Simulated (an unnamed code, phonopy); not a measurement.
# MgO (Periclase): free energy at 0 K against volume, fitted and tested on a withheld row

The database entry behind the starting cell differs from later determinations by our own check (about 0.1 % long), so it need not match the best structure at ambient conditions.

System: MgO (Periclase), 1 Mg and 1 O in the cell, space group Fm-3m. From the study “MgO (Periclase, Fm-3m): thermal expansion from first principles”.

Method: DFT r2SCAN, scalar-relativistic, plane waves, PAW (unnamed code).

Computed values, one withheld:

```
volume (Å³/atom)  free energy at 0 K (meV/atom)
          9.2914                           3.99
          9.4315                           3.43
          9.6423                           6.44
          9.8227                              ?
          10.006                          21.24
```

Q: What free energy at 0 K should the row at volume = 9.8227 Å³/atom hold? Fit a suitable law to the other rows.

**Law.** Energy against volume follows the Birch–Murnaghan form, which is a polynomial in the Eulerian strain: second order (which fixes B′ at 4), a parabola in t = (V/9.6423)^(−2/3) − 1. In symbols, E = c0 + c1 t + c2 t², with free energy at 0 K in meV/atom.

**Fit.** Least squares on 4 rows gives c0 = 6.4402, c1 = -355.764 and c2 = 10305.

```
volume (Å³/atom)          t  computed     fit  computed − fit
          9.2914   0.025022      3.99   3.990           0.000
          9.4315   0.014845      3.43   3.430           0.000
          9.6423          0      6.44   6.440           0.000
          10.006  -0.024381     21.24  21.240           0.000
```

The slope vanishes at t = 0.01726, so the minimum lies at V = 9.6423 × (1 + t)^(−3/2) = 9.398 Å³/atom. There B = V d²E/dV² = (4/9)(1 + t)² (d²E/dt²) / V = 162 GPa.

**Prediction.** At volume = 9.8227 Å³/atom, t = -0.012282, so the law predicts 12.364 meV/atom. The computed value is 12.35 meV/atom, 0.014 below the prediction. The row lies between fitted rows, so this is an interpolation.

Wall times in the study that this comes from, which may hold more runs than are used here (unnamed code, r2SCAN, MgO, 2 atoms), all on 8 threads of Intel Xeon 6975P-C (Granite Rapids), shared host:

| run | k-mesh | cutoff | q-mesh | wall time |
| --- | --- | --- | --- | --- |
| SCF | 8×8×8 | 500 eV | – | 0.34 s |
| cell relaxation | 10×10×10 | 500 eV | – | 1.2 s |
| cell relaxation | 12×12×12 | 500 eV | – | 1 s |
| DFPT phonons and thermal expansion | 12×12×12 | 580 eV | 4×4×4 | 15 min |

[Logs are printed without paths, hosts, clocks, repeated set-up lines and the standing remarks that a program may print on its own settings, such as how far it seeks lower states.]

[Hosts, paths, dates, database ids (printed as entryN), source tags and the programs' standing remarks are cut or masked in the printed files.]

[A step with changed settings may run another functional than the one named; its input shows which.]
